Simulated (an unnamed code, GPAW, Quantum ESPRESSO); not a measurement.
# Ba2BiSb2: valence-band photoemission

Aim: the valence spectrum of Ba2BiSb2 from He I to hard X-rays, and which orbitals make each feature.

Main program and level: unnamed code, Quantum ESPRESSO 7.5 and GPAW 26.7.0; DFT, PBE, plane-wave PAW, default files, scalar-relativistic, in the first sound run; inputs show where later runs differ.

## (1) The structure

Symmetry: Immm, No. 71, orthorhombic system. The conventional cell has a = 4.803 Å, b = 7.688 Å, c = 9.900 Å, α = 90.00°, β = 90.00°, γ = 90.00°. Bi has 4 Sb at 3.32 Å and 4 Ba at 3.67 Å nearest. Nearest to Ba lie 6 Sb at 3.59 to 3.60 Å and 2 Bi at 3.67 Å. Nearest to Sb lie 1 Sb at 3.10 Å and 2 Bi at 3.32 Å and 6 Ba at 3.59 to 3.60 Å. Farther neighbours are not listed.

## (2) Self-consistent run, DOS and bands

The base run gives the projected DOS, from which the spectra are built. The DOS is taken on a denser mesh than the density.

Input file input.yaml:

```yaml
crystal:
  lattice:
    - [-2.4013, 3.8439, 4.95]
    - [2.4013, -3.8439, 4.95]
    - [2.4013, 3.8439, -4.95]
  atoms:
    - { symbol: Bi, position: [0.0, 0.0, 0.0] }
    - { symbol: Ba, position: [0.27979, 0.77979, 0.5] }
    - { symbol: Ba, position: [0.72021, 0.22021, 0.5] }
    - { symbol: Sb, position: [0.2984, 0.5, 0.7984] }
    - { symbol: Sb, position: [0.7016, 0.5, 0.2016] }
kpoints:
  mp_grid: { grid: [8, 8, 8] }
  band_path:
    path:
      - [[0.0, 0.0, 0.0], [0.5, 0.5, -0.5], [0.308833, 0.691167, -0.308833]]
      - [[-0.308833, 0.308833, 0.308833], [0.0, 0.0, 0.0], [0.400756, -0.400756, 0.400756]]
      - [[0.599244, 0.400756, -0.400756], [0.5, 0.5, -0.5]]
      - [[0.0, 0.0, 0.0], [0.0, 0.5, 0.0], [0.25, 0.25, 0.25], [0.5, 0.0, 0.0], [0.0, 0.0, 0.0]]
    npoints: 10
scf:
  occupations: { method: fermi_dirac, width: 0.05 }
  n_extra_bands: 14
hamiltonian:
  xc: pbe
  pseudopotentials: { kind: paw }
output:
  forces: true
  stress: true
  dos:
    projected: true
    de: 0.05
    e_range: [-36, 12]
    nscf_kmesh: { grid: [14, 14, 14] }
  fatbands: true
  write_density: true
  write_potential: true
  elf: true
  volumetric_format: npy
```

Started as:

```sh
$ dft run input.yaml --threads 4 --pin off --max-ram 8192MiB --backend cpu --events-out ev --progress --plain --runs-dir out
```

Numbers of over 12 decimals in the logs are rounded to 6 here.

Log:

```text
scf.n_extra_bands = 14 over 33 filled bands (N_el = 65.0): the run solves 47 bands
Engine: dft, aarch64-unknown-linux-gnu
Pseudopotentials: kind: paw
Pseudopotential: Bi, paw, valence charge 15, recommended cutoff 420 eV (normal), Bi.paw
Pseudopotential: Ba, paw, valence charge 10, recommended cutoff 420 eV (normal), Ba.paw
Pseudopotential: Sb, paw, valence charge 15, recommended cutoff 420 eV (normal), Sb.paw
Functional definition: PBE
  parameter kappa = 0.804
  parameter beta = 0.066725
  exchange = pbe_x(kappa = kappa, mu = beta*pi^2/3)
  correlation = pbe_c(beta = beta)
Crystal: 5 atoms, lattice volume = 182.761 Å³
Basis set: ecut = 420 eV, 3545 PW (Γ), exchange–correlation on 90×90×90 points (8 copies of the dense FFT grid, shifted against one another)
Bands: 47, of which v1, the nominal top of the filled ones, is band 33 counted from 1 (32 counted from 0)
Symmetry: 8 space group operations
Space group: Immm (ITA 71), of the structure as read, at distance tolerance 5.7e-5 Å
k-points: 95 of 512
Non-local potential: Bi, projectors of the file, l = 0: 2, l = 1: 2, l = 2: 2, l = 3: 2
Non-local potential: Ba, projectors of the file, l = 0: 3, l = 1: 2, l = 2: 2, l = 3: 2
Non-local potential: Sb, projectors of the file, l = 0: 2, l = 1: 2, l = 2: 2, l = 3: 2
PAW form: soft (Blöchl's): semilocal exchange-correlation on the pseudo side does not see the compensation charge
PAW one-centre angular grid: Bi, 590 points (default); XC on 64 Gauss nodes
PAW one-centre angular grid: Ba, 194 points (default); XC on 64 Gauss nodes
PAW one-centre angular grid: Sb, 590 points (default); XC on 64 Gauss nodes
Initial density: superposition of atomic densities (neutral atoms: chi_scale 0, normalization atom), corrected by the library's trained network
Initial wavefunctions: pseudopotential atomic-orbital guess
Functional: x = pbe(κ = 0.804, μ = 0.219515), c = pbe(β = 0.066725)
SCF iter   1: F=—  HF=-37268.882767 eV  |F-HF|=—  |Δ(HF+E_count)|=         —  Δρ=1.54e-3  dr2=5.30e-3  ethr=1.77e-3  ⟨swp⟩=9.2  Hψ=23532  notcnv=0  defer=151
preconditioner: auto → Kerker (q_TF=auto, 2.296 Å⁻¹)  [metal: Δε(μ)=0.013 eV  Ē_g=11.304 eV  σ=0.050 eV  W_gap=0.07  n_scr=40 (ndim 8)  ℏωp=15.3 eV  f_vac=0.000  D(μ)=2.39/eV (n_scr^D=10)]
SCF iter   2: F=—  HF=-37268.883087 eV  |F-HF|=—  |Δ(HF+E_count)|=   3.20e-4  Δρ=1.04e-3  dr2=2.73e-3  ethr=8.16e-6  ⟨swp⟩=2.1  Hψ=8001  notcnv=0  defer=321
SCF iter   3: F=—  HF=-37268.883274 eV  |F-HF|=—  |Δ(HF+E_count)|=   1.87e-4  Δρ=4.05e-4  dr2=4.55e-4  ethr=4.20e-6  ⟨swp⟩=2.6  Hψ=6973  notcnv=0  defer=321
SCF iter   4: F=—  HF=-37268.883264 eV  |F-HF|=—  |Δ(HF+E_count)|=   1.04e-5  Δρ=1.59e-4  dr2=6.29e-5  ethr=7.00e-7  ⟨swp⟩=2.0  Hψ=4655  notcnv=0  defer=321
SCF iter   5: F=—  HF=-37268.883215 eV  |F-HF|=—  |Δ(HF+E_count)|=   4.91e-5  Δρ=4.78e-5  dr2=8.66e-6  ethr=9.68e-8  ⟨swp⟩=2.0  Hψ=5757  notcnv=0  defer=321
SCF iter   6: F=—  HF=-37268.883215 eV  |F-HF|=—  |Δ(HF+E_count)|=   5.31e-7  Δρ=1.39e-5  dr2=7.22e-7  ethr=1.33e-8  ⟨swp⟩=2.0  Hψ=6882  notcnv=0  defer=321
SCF iter   7: F=-37268.883215 eV  HF=-37268.883215 eV  |F-HF|=2.48e-9  |Δ(HF+E_count)|=   2.52e-8  Δρ=4.60e-6  dr2=9.27e-8  ethr=1.54e-10  ⟨swp⟩=15.6  Hψ=40659  notcnv=0
SCF 1 converged in 7 iterations: F = -37268.883215 eV  dr2 = 9.27e-8
  greatest PAW one-centre occupation: 0.996 electrons in one spin orbital (limit 2), on the Sb atom at site 4 (counted from 0), in its partial waves of l = 2
NSCF: frozen V_eff on 94 k-points
NSCF: frozen V_eff on 428 k-points
SCF converged after 7 iterations
Free energy (F): -37268.883215 eV
Harris-Foulkes:  -37268.883215 eV  (|F-HF|=2.48e-9)
Internal energy: -37268.864376 eV  (E = F + TS)
E sigma→0 (E₀):  -37268.873796 eV
Entropy (-TS):   -0.018839 eV (-3.768 meV/atom)
Fermi energy:    9.171177 eV
--- Per-component energies (eV) ---
  E_band       = -544.835096
  E_kinetic    = 1055.604928
  E_local      = -5805.698796  (includes V_loc(G=0)·N_el)
  E_nonlocal   = 1398.235297
  E_hartree    = 2383.097424
  E_xc         = -765.735301
  E_vxc        = -610.077059  (∫ρ·V_xc dr)
  E_paw        = -30266.903478  (= ΣΔE_a)
  E_vpaw       = -1349.090833  (= ΣTr[D̂ρ^β])
  E_aug_tail   = -0.000440  (compensation charges beyond the density's cutoff)
  E_ewald      = -5267.464011
  E_smearing   = -0.018839  (= −TS)
  E_closure    = 0.000000  (closes the sum)
  Σ components = -37268.883215   (vs F -37268.883215, Δ=0.00e0)
--- Forces (eV/Å), atoms counted from 1 ---
  atom   1  Bi     0.00000000     0.00000000     0.00000000
  atom   2  Ba     0.00000000     0.00000000     0.03580447
  atom   3  Ba     0.00000000     0.00000000    -0.03580447
  atom   4  Sb     0.00000000    -0.05285508     0.00000000
  atom   5  Sb     0.00000000     0.05285508     0.00000000
  max |Σ_I F_I| component: 1.39e-17 eV/Å
--- Stress (GPa, compression-positive) ---
        0.836502       0.000000       0.000000
        0.000000       0.257046       0.000000
        0.000000       0.000000       1.752831
  P = ⅓ Tr σ = 0.9488 GPa (9.488 kbar)
--- Band table (eV; the first three rows and the last of 95) ---
  k-point 0: bands = [... 29 lower, 7.6581, 8.4140, 8.4174, 8.5101, 9.5283, 10.3063, 11.6358, 11.6549, ... 10 higher]
  k-point 1: bands = [... 29 lower, 7.6213, 7.8113, 8.4083, 9.2029, 9.8085, 10.3040, 11.5331, 11.8672, ... 10 higher]
  k-point 2: bands = [... 29 lower, 7.5671, 7.9556, 8.2998, 8.5805, 10.4510, 10.9977, 11.7288, 12.1288, ... 10 higher]
  k-point 94: bands = [... 29 lower, 7.9880, 8.7398, 9.0057, 9.1501, 9.4390, 10.2533, 10.3930, 11.2362, ... 10 higher]
```

Elapsed: 78 s, on 4 threads of Arm Neoverse V2, shared host; peak memory 2 GiB; 5.1 min of CPU time.

Reading the cycles: dr2 is the Hartree energy of the density residual (eV), the measure of convergence; HF is the Harris–Foulkes estimate of the energy, which meets the free energy F at convergence.

Numbers from this step:

| Quantity | Value |
| --- | --- |
| free energy | -37268.8832 eV |
| energy at zero smearing | -37268.8738 eV |
| smearing term TS | 0.01884 eV |
| Fermi energy | 9.171 eV |
| symmetry operations | 8 |
| pressure | 0.9488 GPa |
| zero of energy | Fermi level |
| share of occupied states in no projected shell | 0.0125 of the occupied states in the window |
| DOS at the Fermi level | 2.313 states/eV/cell |

Electronic bands along the path, in eV, zero at the Fermi level; # counts the bands kept:

| point | #6 | #7 | #8 | #9 | #10 | #11 | #12 | #13 |
| --- | --- | --- | --- | --- | --- | --- | --- | --- |
| Γ | -1.76 | -1.50 | -0.74 | -0.74 | -0.64 | 0.37 | 1.15 | 2.48 |
| halfway | -2.14 | -0.97 | -0.96 | -0.53 | -0.50 | 0.44 | 1.24 | 1.71 |
| X | -2.11 | -1.17 | -0.41 | -0.15 | 0.00 | 0.28 | 1.10 | 1.24 |
| halfway | -1.79 | -1.31 | -1.19 | -0.32 | 0.43 | 0.55 | 1.59 | 1.91 |
| F2 | -2.27 | -1.59 | -1.23 | -1.12 | 1.06 | 1.64 | 2.05 | 2.18 |
| jump to Σ0 | -2.27 | -1.59 | -1.23 | -1.12 | 1.06 | 1.64 | 2.05 | 2.18 |
| halfway | -1.77 | -1.61 | -1.33 | -1.02 | 0.64 | 1.42 | 1.69 | 2.72 |
| Γ | -1.76 | -1.50 | -0.74 | -0.74 | -0.64 | 0.37 | 1.15 | 2.48 |
| halfway | -2.36 | -1.48 | -1.19 | -0.23 | 0.21 | 0.75 | 1.41 | 1.65 |
| Y0 | -2.07 | -1.25 | -0.86 | -0.42 | 0.33 | 0.82 | 1.14 | 1.49 |
| jump to U0 | -2.07 | -1.25 | -0.86 | -0.42 | 0.33 | 0.82 | 1.14 | 1.49 |
| halfway | -2.10 | -1.19 | -0.50 | -0.43 | 0.30 | 0.38 | 1.15 | 1.28 |
| X | -2.11 | -1.17 | -0.41 | -0.15 | 0.00 | 0.28 | 1.10 | 1.24 |
| jump to Γ | -1.76 | -1.50 | -0.74 | -0.74 | -0.64 | 0.37 | 1.15 | 2.48 |
| halfway | -2.08 | -1.55 | -1.21 | -1.00 | 0.60 | 1.09 | 1.62 | 2.38 |
| R | -2.15 | -1.48 | -1.37 | -1.23 | 1.18 | 1.67 | 2.23 | 2.56 |
| halfway | -1.63 | -1.57 | -1.43 | -1.00 | -0.42 | 1.45 | 1.64 | 2.84 |
| W | -2.08 | -1.68 | -1.33 | -1.15 | -0.70 | 0.61 | 1.21 | 3.26 |
| halfway | -2.40 | -1.75 | -1.46 | -0.64 | -0.02 | 1.29 | 1.75 | 2.06 |
| S | -2.15 | -2.06 | -1.37 | -0.14 | 0.33 | 0.92 | 1.54 | 1.83 |
| halfway | -1.98 | -1.81 | -0.96 | -0.53 | 0.00 | 0.81 | 1.22 | 1.75 |
| Γ | -1.76 | -1.50 | -0.74 | -0.74 | -0.64 | 0.37 | 1.15 | 2.48 |

Of the projections kept (Bi s, Bi p, Ba s, Ba p, Sb s, Sb p, not projected), the largest for each band there; the rest of the weight can lie on other orbitals:

| point | #6 | #7 | #8 | #9 | #10 | #11 | #12 | #13 |
| --- | --- | --- | --- | --- | --- | --- | --- | --- |
| Γ | Sb p 0.57 | Bi p 0.62 | Sb p 0.87 | Sb p 0.91 | Bi p 0.66 | not projected 0.62 | Bi p 0.56 | not projected 0.82 |
| X | Sb p 0.54 | Sb p 0.89 | Bi p 0.59 | Sb p 0.96 | Bi p 0.44 | Bi p 0.66 | not projected 0.98 | Sb p 0.41 |
| F2 | Sb p 0.50 | Sb p 0.75 | Sb p 0.88 | Bi p 0.59 | Sb p 0.71 | Bi p 0.40 | not projected 0.99 | not projected 0.62 |
| Σ0 | Sb p 0.50 | Sb p 0.75 | Sb p 0.88 | Bi p 0.59 | Sb p 0.71 | Bi p 0.40 | not projected 0.99 | not projected 0.62 |
| Γ | Sb p 0.57 | Bi p 0.62 | Sb p 0.87 | Sb p 0.91 | Bi p 0.66 | not projected 0.62 | Bi p 0.56 | not projected 0.82 |
| Y0 | Sb p 0.50 | Sb p 0.84 | Sb p 0.79 | Bi p 0.36 | Bi p 0.59 | Sb p 0.56 | not projected 0.36 | not projected 0.81 |

The DOS has structure finer than the step of the table below, so its rows give means over 1 eV, whole bins alone (the curve runs from -29.9 to 4.97 eV). Peaks (eV: height): total -28.4: 80, -27.8: 40, -22.6: 40, -22.4: 60; Sb 5p -3.1: 2.82, -1.5: 5.42, -1.1: 4.69; Bi 6p -3.1: 1.55, -2.1: 1.04, -1.5: 2.02, 1.0: 0.951; Sb 5s -9.1: 4.72, -7.9: 4.35; Bi 6s -10.6: 3.10, -10.4: 3.45.

* holds the states left over by the projection beside any projected weight of its own. The DOS by E, zero at the Fermi level; means over each step; 7 of 12 lines; values in states/eV/cell:

| E (eV) | total | Sb 5p | Bi 6p | Sb 5s | Bi 6s | Ba 5d* | Ba 6s |
| --- | --- | --- | --- | --- | --- | --- | --- |
| -29 | 1.000 | 2.1e-4 | 1.8e-4 | 5.1e-5 | 3.4e-5 | 0 | 2.4e-5 |
| -28 | 23.0 | 0.0606 | 0.0240 | 0.00202 | 7.1e-4 | 0 | 0.0319 |
| -27 | 0 | 0 | 0 | 0 | 0 | 0 | 0 |
| -26 | 0 | 0 | 0 | 0 | 0 | 0 | 0 |
| -25 | 0 | 0 | 0 | 0 | 0 | 0 | 0 |
| -24 | 0 | 0 | 0 | 0 | 0 | 0 | 0 |
| -23 | 4.75 | 0.00250 | 1.8e-5 | 8.0e-4 | 1.6e-5 | 0 | 2.9e-4 |
| -22 | 5.25 | 9.5e-4 | 1.6e-5 | 2.6e-4 | 7.8e-5 | 0 | 6.4e-4 |
| -21 | 0 | 0 | 0 | 0 | 0 | 0 | 0 |
| -20 | 0 | 0 | 0 | 0 | 0 | 0 | 0 |
| -19 | 0 | 0 | 0 | 0 | 0 | 0 | 0 |
| -18 | 0 | 0 | 0 | 0 | 0 | 0 | 0 |
| -17 | 0 | 0 | 0 | 0 | 0 | 0 | 0 |
| -16 | 0 | 0 | 0 | 0 | 0 | 0 | 0 |
| -15 | 0 | 0 | 0 | 0 | 0 | 0 | 0 |
| -14 | 0.218 | 0.00395 | 0.00184 | 0.0126 | 0.00843 | 0 | 0.00175 |
| -13 | 11.8 | 0.190 | 0.0703 | 0.0966 | 0.0660 | 0 | 0.0678 |
| -12 | 0 | 0 | 0 | 0 | 0 | 0 | 0 |
| -11 | 1.25 | 0.0498 | 0.00265 | 0.134 | 0.850 | 0.00191 | 0.107 |
| -10 | 0.751 | 0.0413 | 0.00143 | 0.0282 | 0.626 | 0.00186 | 0.0160 |
| -9 | 2.00 | 0.0902 | 0.0741 | 1.48 | 0.121 | 0.00755 | 0.124 |
| -8 | 1.75 | 0.0633 | 0.107 | 1.42 | 0.0877 | 0.0110 | 0.0290 |
| -7 | 0.254 | 0.00435 | 0.00553 | 0.197 | 0.0398 | 0.00183 | 0.00249 |
| -6 | 0 | 0 | 0 | 0 | 0 | 0 | 0 |
| -5 | 0 | 0 | 0 | 0 | 0 | 0 | 0 |
| -4 | 0.648 | 0.380 | 0.195 | 0.01000 | 0.00243 | 0.00964 | 0.0411 |
| -3 | 2.83 | 1.59 | 0.846 | 0.0599 | 0.0176 | 0.0584 | 0.219 |
| -2 | 3.93 | 2.37 | 0.949 | 0.0852 | 0.0382 | 0.163 | 0.245 |
| -1 | 4.41 | 2.78 | 1.02 | 0.0479 | 0.0446 | 0.377 | 0.0684 |
| 0 | 2.04 | 1.01 | 0.548 | 0.0827 | 0.0226 | 0.339 | 0.0242 |
| 1 | 2.36 | 0.640 | 0.629 | 0.0728 | 0.00971 | 0.882 | 0.121 |
| 2 | 4.12 | 0.661 | 0.494 | 0.102 | 0.0189 | 2.49 | 0.342 |
| 3 | 5.23 | 0.462 | 0.310 | 0.0483 | 0.0161 | 3.96 | 0.429 |
| 4 | 6.03 | 0.400 | 0.193 | 0.0432 | 0.00900 | 4.90 | 0.478 |

Simulated valence spectra by photon energy, shown to 13 eV, since a deeper line would dwarf them at some energies; the 100 % can be that line's tail at the edge; this run's widths, added to any smearing of the DOS itself: Gaussian 0.35 eV, Lorentzian 0.2 eV plus 0.05 an eV of depth. The intensity by binding energy, zero at the Fermi level; values in % of the maximum within 13 eV:

| binding energy (eV) | 21.2 eV | 100 eV | 1486.7 eV | 5950 eV | 9251.7 eV |
| --- | --- | --- | --- | --- | --- |
| -1.0 | 2.01 | 3.00 | 1.08 | 0.942 | 0.964 |
| -0.5 | 4.33 | 3.83 | 1.69 | 1.58 | 1.65 |
| 0.0 | 26.2 | 10.9 | 7.09 | 7.34 | 7.90 |
| 0.5 | 49.8 | 17.5 | 12.9 | 13.3 | 14.2 |
| 1.0 | 76.0 | 25.1 | 20.2 | 20.5 | 21.5 |
| 1.5 | 96.6 | 32.6 | 25.7 | 27.1 | 28.7 |
| 2.0 | 61.2 | 23.8 | 17.2 | 18.5 | 19.8 |
| 2.5 | 48.9 | 20.7 | 13.9 | 15.4 | 16.7 |
| 3.0 | 48.3 | 20.1 | 13.5 | 15.1 | 16.4 |
| 3.5 | 34.5 | 15.2 | 9.79 | 10.9 | 11.8 |
| 4.0 | 13.0 | 8.32 | 4.43 | 4.68 | 5.02 |
| 4.5 | 3.95 | 5.64 | 2.21 | 2.16 | 2.30 |
| 5.0 | 2.02 | 5.41 | 1.85 | 1.76 | 1.88 |
| 5.5 | 1.38 | 5.76 | 1.89 | 1.82 | 1.97 |
| 6.0 | 1.11 | 6.54 | 2.13 | 2.15 | 2.38 |
| 6.5 | 1.09 | 8.25 | 2.74 | 2.98 | 3.43 |
| 7.0 | 1.56 | 13.8 | 4.75 | 5.87 | 7.08 |
| 7.5 | 3.37 | 29.4 | 10.4 | 14.0 | 17.4 |
| 8.0 | 4.83 | 40.8 | 14.5 | 19.7 | 24.4 |
| 8.5 | 3.65 | 31.1 | 11.2 | 14.9 | 18.4 |
| 9.0 | 4.67 | 41.5 | 15.2 | 20.5 | 25.3 |
| 9.5 | 3.17 | 25.7 | 9.93 | 12.9 | 15.8 |
| 10.0 | 4.19 | 18.8 | 8.97 | 12.1 | 15.0 |
| 10.5 | 7.93 | 23.8 | 13.3 | 19.4 | 24.8 |
| 11.0 | 4.59 | 20.6 | 11.6 | 14.9 | 18.0 |
| 11.5 | - | 19.0 | 11.8 | 12.5 | 13.5 |
| 12.0 | - | 25.4 | 19.0 | 19.1 | 19.5 |
| 12.5 | - | 49.1 | 44.7 | 44.5 | 44.6 |

Maxima picked by a test of local sharpness, so broad peaks and shoulders can be missing; peaks within 0.45 eV of a curve's cut are left out. Valence peaks, by row:

| photon energy (eV) | binding energy (eV) | height (% of the maximum within 13 eV) | main shell | its share (%) |
| --- | --- | --- | --- | --- |
| 21.2 | 10.55 | 7.999 | Bi 6s | 77.3 |
| 21.2 | 9 | 4.692 | Bi 6p | 37.12 |
| 21.2 | 7.95 | 4.903 | Bi 6p | 50.02 |
| 21.2 | 3.05 | 48.6 | Sb 5p | 54.19 |
| 21.2 | 1.4 | 100 | Sb 5p | 57.13 |
| 100 | 28.35 | 1502 | Sb 4d | 95.72 |
| 100 | 22.5 | 1183 | Bi 5d | 97.47 |
| 100 | 13.15 | 112.4 | Ba 5p | 87.05 |
| 100 | 10.6 | 24.04 | Bi 6s | 32.28 |
| 100 | 9 | 41.78 | Sb 5s | 76.39 |
| 100 | 7.95 | 41.54 | Sb 5s | 80.41 |
| 100 | 1.4 | 33.32 | Sb 5p | 47.54 |
| 1487 | 28.3 | 332.7 | Sb 4d | 93.22 |
| 1487 | 22.5 | 182.7 | Bi 5d | 96.17 |
| 1487 | 13.15 | 113.1 | Ba 5p | 96.43 |
| 1487 | 10.6 | 13.59 | Bi 6s | 47.06 |
| 1487 | 9 | 15.25 | Sb 5s | 70.85 |
| 1487 | 7.9 | 14.73 | Sb 5s | 76.84 |
| 1487 | 1.4 | 26.45 | Sb 5p | 68.19 |
| 5950 | 28.2 | 107.6 | Sb 4d | 67.92 |
| 5950 | 22.5 | 155 | Bi 5d | 98.29 |
| 5950 | 13.15 | 113.2 | Ba 5p | 96.44 |
| 5950 | 10.55 | 19.66 | Bi 6s | 62.95 |
| 5950 | 9 | 20.59 | Sb 5s | 75.1 |
| 5950 | 7.9 | 20.1 | Sb 5s | 80.6 |
| 5950 | 3.05 | 15.11 | Sb 5p | 48.57 |
| 5950 | 1.4 | 27.77 | Sb 5p | 57.33 |
| 9252 | 28.1 | 88.38 | Ba 5s | 50.1 |
| 9252 | 22.5 | 130.9 | Bi 5d | 98.23 |
| 9252 | 13.15 | 113.2 | Ba 5p | 96.01 |
| 9252 | 10.55 | 25.09 | Bi 6s | 68.74 |
| 9252 | 9 | 25.49 | Sb 5s | 76.65 |
| 9252 | 7.9 | 24.97 | Sb 5s | 81.97 |
| 9252 | 3 | 16.38 | Sb 5p | 42.38 |
| 9252 | 1.4 | 29.39 | Sb 5p | 51.35 |

Window up to 5.0 eV. Shell moments, by row:

| element | shell | occupied states an atom | centre of occupied part (eV) | rms width of occupied part (eV) | centre up to the window's top (eV) | rms width up to the window's top (eV) |
| --- | --- | --- | --- | --- | --- | --- |
| Bi | 6s | 1.915 | -9.832 | 2.355 | -9.424 | 3.188 |
| Bi | 6p | 3.645 | -2.637 | 3.114 | -1.052 | 3.418 |
| Bi | 5d | 9.998 | -22.49 | 0.3942 | -22.49 | 0.4772 |
| Ba | 5s | 1.943 | -27.85 | 0.04498 | -27.85 | 0.04498 |
| Ba | 6s | 0.4825 | -6.112 | 5.69 | -0.3518 | 5.763 |
| Ba | 5p | 5.737 | -13.17 | 0.1877 | -13.17 | 0.1877 |
| Ba | 6p | 0.2414 | -6.38 | 3.954 | -5.83 | 4.387 |
| Sb | 5s | 1.808 | -8.209 | 2.157 | -7.37 | 3.52 |
| Sb | 5p | 4.104 | -2.511 | 3.219 | -1.338 | 3.509 |
| Sb | 4d | 9.998 | -28.34 | 0.3338 | -28.34 | 0.4631 |
| Ba | 5d* | 0.4056 | -1.425 | 1.512 | 3.132 | 1.557 |

ELF in the bc plane of the conventional cell at fractional x = 0.000, with atoms of Bi and Ba and Sb within 0.2 Å of it. It is the smooth field of the valence electrons, not physical close to the nuclei.

Ten even steps from '_' (0.00) to '@' (0.85), each cell a mean:
```
..::====::....______________....::--====..
====++==::..____..::::::..____..::--==++==
******==::____..++%%@@%%**--____..--++****
%%##**==..__..==@@@@%%@@@@##::__..::++####
**++--::____::##@@**..--@@@@==____..::==++
..........__::##@@++__::%%@@==____........
__..::----::..++@@@@##%%@@##::..----::..__
..::++##%%**::::++%%@@%%**--::==####**--..
::==##%%%%%%**--..::--::..::==##%%%%%%**--
==++**++++++**++::..____..==**++++++++**==
====--::..::==++==::....--++==--....--==++
++==::______--====::..::--==--..____..--==
++==--____..--====::....--====::____::--==
==++==--::--==++--..__..::++++==::::==++==
--++##********==::....__..--**##****##**==
::==##%%%%%%++::::==++++--..--##%%%%##++::
__..--****==::--##@@@@@@%%++..::++**++::..
__....::::....**@@##==**@@%%--__..::....__
--::::..____::##@@==__..%%@@==____....::--
##**++::..__..**@@%%==++@@%%--____::==**##
####**==::____--##@@@@@@@@++..__..--++####
++++++==::..____::++##**==..____..--++++++
::======::....______....______..::--====--
::::====::......____________....::--==--..
```
Columns run along b (7.7 Å), rows up along c (9.9 Å), edges of the conventional cell, whose origin can differ from the input's. Atoms in or near the plane, at fractional coordinates: Bi at (0.00, 0.00), Ba at (0.50, 0.78), Ba at (0.50, 0.22), Sb at (0.80, 0.50), Sb at (0.20, 0.50).

(Part 1 of 8 ends here.)

[Logs are printed without paths, hosts, clocks, repeated set-up lines and the standing remarks that a program may print on its own settings, such as how far it seeks lower states.]

[Hosts, paths, dates, database ids (printed as entryN), source tags and the programs' standing remarks are cut or masked in the printed files.]

[Maps of the electrostatic potential energy from the unnamed code leave out the sawtooth potential of an applied field or a dipole correction, so their vacuum need not be flat; work functions include it.]

[Peak lists hold at most the 14 tallest peaks of each spectrum; further lines can be left out.]
